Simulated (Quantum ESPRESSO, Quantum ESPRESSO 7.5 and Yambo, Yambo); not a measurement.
**A GW chain in Yambo: MoS2 (2H monolayer)**

Wanted: ground state, empty states, screening and self-energy for MoS2 (2H monolayer).

Calculated with Quantum ESPRESSO 7.5 and Yambo 5.3.0; PBE and many-body steps on it, plane waves.

**What was measured.**

- Gap 1.939 eV: optical gap, A:1s exciton energy at zero field; optical transmission; 4 K; monolayer (exfoliated monolayer encapsulated in hBN) (“Revealing exciton masses and dielectric properties of monolayer semiconductors with high magnetic fields”, 2019, pmc:6744484).

- Gap 2.161 ± 0.003 eV: free-particle direct gap at K; magneto-absorption of Rydberg excitons; 4 K; monolayer (exfoliated monolayer encapsulated in hBN, sample 1) (“Revealing exciton masses and dielectric properties of monolayer semiconductors with high magnetic fields”, 2019, pmc:6744484).

- Gap 2.3 eV: quasiparticle (electronic) gap from STS, on graphene; scanning tunnelling spectroscopy; 77 K; monolayer on graphene (“Slow cooling and efficient extraction of C-exciton hot carriers in MoS2 monolayer”, 2017, pmc:5227064).

- Gap 2.7 ± 0.01 eV: quasiparticle gap at K, electron density 1.8e12 cm-2; photoluminescence excitation spectroscopy; 80 K; monolayer on SiO2/Si (“Optically discriminating carrier-induced quasiparticle band gap and exciton energy renormalization in monolayer MoS2”, 2017, arxiv:1712.00820).

- Gap 1.88 eV: optical gap, neutral exciton X emission from Lorentzian deconvolution of PL; micro-photoluminescence, 488 nm excitation; 300 K; monolayer (CVD-grown monolayer wet-transferred on epitaxial PZT film, poled) on PbZr0.2Ti0.8O3 (“Reconfigurable Local Photoluminescence of Atomically-Thin Semiconductors via Ferroelectric-Assisted Effects”, 2019, pmc:6915559).

This is a selection; 32 further reports are not listed.

Most raw output is cut from this account.

**1. Set-up**

The cell holds 3 atoms: 1 Mo and 2 S. Its edges and angles: a = 3.185 Å, b = 3.185 Å, c = 16.000 Å, α = 90.0°, β = 90.0°, γ = 120.0°. Vacuum lies along c.

The structure was relaxed with PBE. The runs that relaxed it are not among those shown.

**2. Ground state**

This step: Quantum ESPRESSO 7.5; DFT, PBE, plane waves, norm-conserving pseudopotentials.

The ground-state density comes first.

Contents of pw.in:

```
&control
  calculation = 'scf'
  prefix = 'x'
  outdir = 'o'
  pseudo_dir = 'pseudo'
/
&system
  ibrav = 0
  nat = 3
  ntyp = 2
  ecutwfc = 72.0
  nbnd = 18
  force_symmorphic = .true.
/
&electrons
  conv_thr = 1e-10
  electron_maxstep = 80
  mixing_beta = 0.5
/
ATOMIC_SPECIES
  Mo 95.95 Mo.upf
  S 32.06 S.upf
CELL_PARAMETERS angstrom
  3.1851871491 0.0000000002 0.0000000000
  -1.5925935747 2.7584529868 0.0000000000
  0.0000000000 0.0000000000 16.0000000000
ATOMIC_POSITIONS crystal
  Mo 0.3333333333 0.6666666667 0.5000000000
  S 0.6666666667 0.3333333333 0.5976878827
  S 0.6666666667 0.3333333333 0.4023121173
K_POINTS automatic
  12 12 1 0 0 0
```

On the command line:

```console
$ OMP_NUM_THREADS=1 mpirun -n 8 pw.x -nk 8 -in pw.in > pw.out
```

Elapsed: 13 s, on 8 MPI ranks of Arm Neoverse V2, shared host; peak memory 0.81 GiB; 1.7 min of CPU time.

Numbers from this step:

* total energy: -2515.6882 eV
* gap: 1.657 eV
* k of the valence top: 0, 0, 0
* k of the conduction bottom: 0.3333, 0.3333, 0
* least direct gap: 1.676 eV

The gap is indirect, with the least direct gap 0.018 eV higher.

**3. Bands along the symmetry lines**

Levels along a band path, at the cheap level, show where the edges lie and whether the meshes to come will hold them.

Contents of pw.in:

```
&control
  calculation = 'bands'
  prefix = 'x'
  outdir = 'o'
  pseudo_dir = 'pseudo'
/
&system
  ibrav = 0
  nat = 3
  ntyp = 2
  ecutwfc = 72.0
  nbnd = 19
  force_symmorphic = .true.
/
&electrons
  conv_thr = 1e-9
  electron_maxstep = 80
  diago_full_acc = .true.
  diago_thr_init = 5e-6
/
ATOMIC_SPECIES
  Mo 95.95 Mo.upf
  S 32.06 S.upf
CELL_PARAMETERS angstrom
  3.1851871491 0.0000000002 0.0000000000
  -1.5925935747 2.7584529868 0.0000000000
  0.0000000000 0.0000000000 16.0000000000
ATOMIC_POSITIONS crystal
  Mo 0.3333333333 0.6666666667 0.5000000000
  S 0.6666666667 0.3333333333 0.5976878827
  S 0.6666666667 0.3333333333 0.4023121173
K_POINTS crystal
  25
  0.00000000 0.00000000 0.00000000 1
  0.06250000 0.00000000 0.00000000 1
  0.12500000 0.00000000 0.00000000 1
  0.18750000 0.00000000 0.00000000 1
  0.25000000 0.00000000 0.00000000 1
  0.31250000 0.00000000 0.00000000 1
  0.37500000 0.00000000 0.00000000 1
  0.43750000 0.00000000 0.00000000 1
  0.50000000 0.00000000 0.00000000 1
  0.47916667 0.04166667 0.00000000 1
  0.45833333 0.08333333 0.00000000 1
  0.43750000 0.12500000 0.00000000 1
  0.41666666 0.16666666 0.00000000 1
  0.39583333 0.20833333 0.00000000 1
  0.37500000 0.25000000 0.00000000 1
  0.35416666 0.29166666 0.00000000 1
  0.33333333 0.33333333 0.00000000 1
  0.29166666 0.29166666 0.00000000 1
  0.25000000 0.25000000 0.00000000 1
  0.20833333 0.20833333 0.00000000 1
  0.16666666 0.16666666 0.00000000 1
  0.12500000 0.12500000 0.00000000 1
  0.08333333 0.08333333 0.00000000 1
  0.04166667 0.04166667 0.00000000 1
  0.00000000 0.00000000 0.00000000 1
```

The job ended after 6 s (8 MPI ranks; peak memory 0.7 GiB).

Numbers from this step:

```yaml
gap: 1.657 eV
k_of_the_valence_top: 0, 0, 0
k_of_the_conduction_bottom: 0.3333, 0.3333, 0
least_direct_gap: 1.676 eV
```

The gap is 1.657 eV, as in the run before at this level.

The electronic bands at the labelled points (eV, zero at the top of the highest filled band):

| point | band 10 | band 11 | band 12 | band 13 | band 14 | band 15 | band 16 | band 17 |
| --- | --- | --- | --- | --- | --- | --- | --- | --- |
| Γ | -1.76 | -1.50 | -1.50 | 0.00 | 2.75 | 2.75 | 3.00 | 3.00 |
| halfway | -2.48 | -1.79 | -1.32 | -0.72 | 2.17 | 2.35 | 2.89 | 3.76 |
| M | -3.16 | -1.86 | -0.98 | -0.63 | 2.23 | 2.74 | 3.86 | 4.29 |
| halfway | -3.12 | -2.35 | -1.88 | -0.32 | 2.12 | 3.02 | 3.49 | 4.37 |
| K | -3.55 | -2.86 | -2.15 | -0.02 | 1.66 | 3.06 | 3.53 | 4.84 |
| halfway | -3.17 | -1.97 | -1.04 | -0.78 | 1.93 | 2.47 | 2.66 | 4.15 |
| Γ | -1.76 | -1.50 | -1.50 | 0.00 | 2.75 | 2.75 | 3.00 | 3.00 |

**4. Empty states on the mesh, 6×6×1 mesh, 79 bands**

The sums over transitions need many empty states on a uniform mesh; this step solves for them.

Contents of pw.in:

```
&control
  calculation = 'nscf'
  prefix = 'x'
  outdir = 'o'
  pseudo_dir = 'pseudo'
/
&system
  ibrav = 0
  nat = 3
  ntyp = 2
  ecutwfc = 72.0
  nbnd = 79
  force_symmorphic = .true.
/
&electrons
  conv_thr = 1e-9
  electron_maxstep = 80
  diago_full_acc = .true.
  diago_thr_init = 5e-6
/
ATOMIC_SPECIES
  Mo 95.95 Mo.upf
  S 32.06 S.upf
CELL_PARAMETERS angstrom
  3.1851871491 0.0000000002 0.0000000000
  -1.5925935747 2.7584529868 0.0000000000
  0.0000000000 0.0000000000 16.0000000000
ATOMIC_POSITIONS crystal
  Mo 0.3333333333 0.6666666667 0.5000000000
  S 0.6666666667 0.3333333333 0.5976878827
  S 0.6666666667 0.3333333333 0.4023121173
K_POINTS automatic
  6 6 1 0 0 0
```

On the command line:

```console
$ OMP_NUM_THREADS=1 mpirun -n 8 pw.x -nk 4 -in pw.in > pw.out
```

The job ended after 11 s (8 MPI ranks; peak memory 0.69 GiB; 80 s of CPU time).

Numbers from this step:

- gap: 1.657 eV
- k of the valence top: 0, 0, 0
- k of the conduction bottom: 0.3333, 0.3333, 0
- least direct gap: 1.676 eV
- k points computed: 7
- lowest point of the top converged band, above the valence top: 32.21 eV

On this mesh the gap is 1.657 eV.

**5. Conversion and set-up**

This step: Yambo 5.3.0; conversion and set-up on PBE, plane waves, norm-conserving pseudopotentials.

The states are converted to the many-body program's format and the q mesh is built.

On the command line:

```console
$ (cd o/x.save; p2y > p2y.log; mv SAVE ../..); yambo > setup.log
```

**6. Screening and self-energy, 6×6×1 mesh, 79 bands, screening to 108.8 eV**

G0W0 replaces the xc potential by the self-energy, built once from these orbitals. Only a window of levels is corrected, while the sums run over the empty bands that the input names.

This step: G0W0 on PBE, plane waves, norm-conserving pseudopotentials.

Contents of gw1.in:

```
HF_and_locXC
gw0
dyson
ppa
em1d
rim_cut
rim_w
RandQpts= 3000000
RandGvec= 100 RL
CUTGeo= "slab z"
RandGvecW= 9 RL
EXXRLvcs= 72 Ry
VXCRLvcs= 288 Ry
Chimod= "HARTREE"
% BndsRnXp
 1 | 79 |
%
NGsBlkXp= 8 Ry
% LongDrXp
 1 | 1 | 0 |
%
% GbndRnge
 1 | 79 |
%
DysSolver= "n"
ExtendOut
PPAPntXp= 27.21138 eV
% QPkrange
 1 | 1 | 12 | 15 |
 7 | 7 | 12 | 15 |
%
```

On the command line:

```console
$ OMP_NUM_THREADS=2 mpirun -n 4 yambo -F gw1.in -J gw1 -C gw1 > gw1.log
```

Numbers from this step:

```
G0W0 gap on the points computed              : 2.603 eV
starting gap on the mesh                     : 1.657 eV
k of the valence top                         : 0.3333, 0.3333, 0
k of the conduction bottom                   : 0.3333, 0.3333, 0
least direct G0W0 gap on the computed points : 2.603 eV
Z at the valence top                         : 0.7385
Z at the conduction bottom                   : 0.7343
```

The gap on the mesh goes from 1.66 eV to 2.60 eV, a correction of +0.95 eV.

Limits: finite bands, cutoff and mesh; no spin-orbit coupling. v1 is the top filled band, c1 the lowest empty one. The levels before and after the correction (eV, zero at the valence-band top of each column):

|  | conduction bottom | valence top |
| --- | --- | --- |
| Kohn-Sham | 1.66 | 0.00 |
| G0W0 | 2.60 | 0.00 |

```csv
,level,energy (eV)
Kohn-Sham,(0.333 0.333 0) v2,-2.145
Kohn-Sham,(0.333 0.333 0) v1,-0.018
Kohn-Sham,(0.333 0.333 0) c1,1.657
Kohn-Sham,(0.333 0.333 0) c2,3.058
G0W0,(0.333 0.333 0) v2,-2.668
G0W0,(0.333 0.333 0) v1,0.000
G0W0,(0.333 0.333 0) c1,2.603
G0W0,(0.333 0.333 0) c2,3.922
```

**7. Where the time went**

Times are wall times on the hardware named with each run, good to a factor of about two.

```csv
step,time,memory (GiB)
ground state,13 s,0.81
bands along the symmetry lines,6 s,0.7
empty states on the mesh,11 s,0.69
```

**8. Outcome**

| Property | Result |
| --- | --- |
| PBE gap | 1.66 eV, indirect (only 18 meV under the direct gap) |
| G0W0 gap on the mesh | 2.60 eV |
| GW settings | 6×6×1 mesh, 79 bands, screening to 108.8 eV, Godby-Needs plasmon pole |
| known limits | not at the basis limit; no spin-orbit coupling |

What this shows: G0W0 moves the gap on the mesh from 1.66 eV to 2.60 eV (+0.95 eV), with Z of 0.74 and 0.73 at the edges. Only 2 of the mesh's irreducible points were corrected, so a valley elsewhere could overtake. The dearest step here is «screening and self-energy». Against experiment, by G0W0@PBE: the direct gap of 2.60 eV lies +0.66 eV from the measured 1.939 eV (exciton, 4 K, encapsulated, 2019); the direct gap of 2.60 eV lies +0.44 eV from the measured 2.161 ± 0.003 eV (electronic, 4 K, encapsulated, 2019); the gap of 2.60 eV lies +0.30 eV from the measured 2.3 eV (electronic, 77 K, on graphene, 2017); the gap of 2.60 eV lies −0.10 eV from the measured 2.7 ± 0.01 eV (electronic, 80 K, on SiO2/Si, 2017); the direct gap of 2.60 eV lies +0.72 eV from the measured 1.88 eV (exciton, 300 K, on PbZr0.2Ti0.8O3, 2019). An exciton line or allowed optical edge lies below the quasiparticle gap by the binding energy; a forbidden edge can push the onset above it. The computed sheet is free-standing; a substrate or cover screens it further and lowers both gap and binding, while the exciton line moves little. The calculation has static nuclei and no excitons; a measured gap holds zero-point and thermal motion, which mostly lowers it. Bands and cutoff are finite, so the gap is not at the basis limit. The miss can reach some tenths of an eV and take either sign; the mesh is an error of its own. In the G0W0 run levels were corrected at 2 k points alone, so a gap called «on the mesh» is the least over those, and an edge elsewhere would be missed. The many-body steps are scalar-relativistic: spin-orbit coupling is not in them.

[Paths, hosts, dates, memory and timing lines, banners, echoed tables and standing remarks are left out of the program output.]

[Logs are printed without paths, hosts, clocks, repeated set-up lines and the standing remarks that a program may print on its own settings, such as how far it seeks lower states.]

[Runs of the session that timed out or met a known fault of the program may be left out.]

[Hosts, paths, dates, database ids (printed as entryN), source tags and the programs' standing remarks are cut or masked in the printed files.]
